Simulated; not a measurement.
The system is EuRh2Pb2, space group I4/mmm.

```xyz
10
Lattice="-2.2503 2.2503 6.0656 4.5005 -4.5005 12.1312 2.2503 2.2503 -6.0656" Properties=species:S:1:pos:R:3 pbc="T T T"
Eu    0.0000    0.0000    0.0000
Eu    2.2503   -2.2503    6.0656
Pb    0.0000    0.0000    7.6368
Pb    2.2503   -2.2503   13.7024
Pb    0.0000    0.0000    4.4944
Pb    2.2503   -2.2503   10.5600
Rh    0.0000    2.2503    3.0328
Rh    2.2503    0.0000    9.0984
Rh    2.2503    0.0000    3.0328
Rh    4.5005   -2.2503    9.0984
```

Level of theory: PBE with U = 4.8 eV on Eu f; plane-wave spin-polarised DFT, collinear, default PAW files, self-consistent single point. Settings: cutoff 420 eV, 12×6×12 k-mesh, Fermi-Dirac occupations, smearing width 0.05 eV, initial order antiferro q=(0,1/2,0) +-, supercell matrix ([1, 0, 0], [0, 2, 0], [0, 0, 1]), start orbitals atoms, PAW set soft 2, starting moments 7 -7 0 0 0 0 0 0 0 0 μB. Functional: PBE with U = 4.8 eV on Eu f. The 4f shell is half filled, so it carries no orbital moment to first order.

Q: Give the site moment at this level of theory.

By Hund's rule a half-filled 4f shell holds seven parallel spins, so Eu carries about 7 μB. Opposed moments of equal size cancel, so the cell has no net moment. Symmetry leaves 3 kinds of site among the 10 atoms, and equivalent atoms carry values of equal size. Of the site moment by atom, the largest in size is 6.98 μB, on Eu1.

Site moment by atom:

```
atom  site moment (μB)
 Eu1              6.98
 Eu2             -6.98
 Pb3              0.00
 Pb4              0.00
 Pb5              0.00
 Pb6              0.00
 Rh7             -0.01
 Rh8              0.01
 Rh9              0.01
Rh10             -0.01
```

Cost of the run (SCF, PBE+U, spin-polarised, EuRh2Pb2, 10 atoms, k-mesh 12×6×12, cutoff 420 eV): 3.6 min of wall time on 4 threads of Arm Neoverse V2, shared host.

[Logs and program files are shortened in this print: banners, set-up blocks, solver, clock and traceback lines can be left out without a mark of their own.]

[Logs are printed without paths, hosts, clocks, repeated set-up lines and the standing remarks that a program may print on its own settings, such as how far it seeks lower states.]

[Hosts, paths, dates, database ids (printed as entryN), source tags and the programs' standing remarks are cut or masked in the printed files.]

[Where a cell is said to come from a database of computed structures, the database is the Materials Project.]
